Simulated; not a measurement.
# Os (P6_3/mmc, 2 atoms in the cell): free strain along c against strain, fitted and tested on a withheld row

System: Os (P6_3/mmc, 2 atoms in the cell), 2 Os in the cell. From the study “Os (P6_3/mmc, 2 atoms in the cell) under biaxial strain in the (0001) plane, that of a and b”.

Method: DFT PBEsol, scalar-relativistic, plane waves, PAW; PAW set soft_1. Settings shared by all rows: cutoff 420 eV. Spin-orbit coupling is left out, which can matter for the heavy elements here. The PAW files were made for PBE; the program adapts parts of them to the functional of the run, but their partial waves stay those of PBE, an approximation that was not tested in this session. Only the zone centre was solved, so an instability at another wavevector cannot show here.

Stress is positive in compression; energies are extrapolated to zero smearing, and E0 is that at rest; the edges not held and the atoms are relaxed in each cell; all runs use 18×18×12 k points and Methfessel-Paxton smearing of 0.2 eV.

The table, with one value held back:

| strain (%) | free strain along c (%) |
| --- | --- |
| -4 | 2.128 |
| -3 | 1.570 |
| -2 | ? |
| -1 | 0.536 |
| 0 | 0.000 |
| 1 | -0.563 |
| 2 | -1.131 |
| 3 | -1.688 |
| 4 | -2.251 |

**Question.** Choose a law, fit it, and give the withheld free strain along c (strain = -2 %).

**Law.** A free edge answers a strain in proportion at first, so a cubic holds the ratio and its change. In symbols, y = c0 + c1 x + c2 x² + c3 x³, both in %, with free strain along c in %.

**Fit.** Least squares on 8 rows gives c0 = -0.013622, c1 = -0.54555, c2 = -0.0035429 and c3 = -6.4187e-5.

| strain (%) | computed | fit | computed − fit |
| --- | --- | --- | --- |
| -4 | 2.128 | 2.1160 | 0.0120 |
| -3 | 1.570 | 1.5929 | -0.0229 |
| -1 | 0.536 | 0.5284 | 0.0076 |
| 0 | 0.000 | -0.0136 | 0.0136 |
| 1 | -0.563 | -0.5628 | -0.0002 |
| 2 | -1.131 | -1.1194 | -0.0116 |
| 3 | -1.688 | -1.6839 | -0.0041 |
| 4 | -2.251 | -2.2566 | 0.0056 |

At zero strain the ratio is −c1 = 0.546, the biaxial relaxation ratio of this plane.

**Prediction.** At strain = -2 % the law predicts 1.0638 %. The computed value is 1.048 %, 0.0158 below the prediction (1.5 % of it). The row lies between fitted rows, so this is an interpolation. The miss is 1.4 times the rms residual of the fit, 0.0117.

Measured cost of this study's runs, whether or not they are used above (PBEsol, Os, 2 atoms, cutoff 420 eV), all on 4 threads of Arm Neoverse V2, shared host:

| run | k-mesh | runs | wall time |
| --- | --- | --- | --- |
| cell relaxation | 18×18×10 | 1 | 6.8 s |
| cell relaxation | 18×18×12 | 9 | 5.7 to 8 s each |
| DFPT phonons | 18×18×12 | 9 | 18 to 21 s each |

[Hosts, paths, dates, database ids (printed as entryN), source tags and the programs' standing remarks are cut or masked in the printed files.]
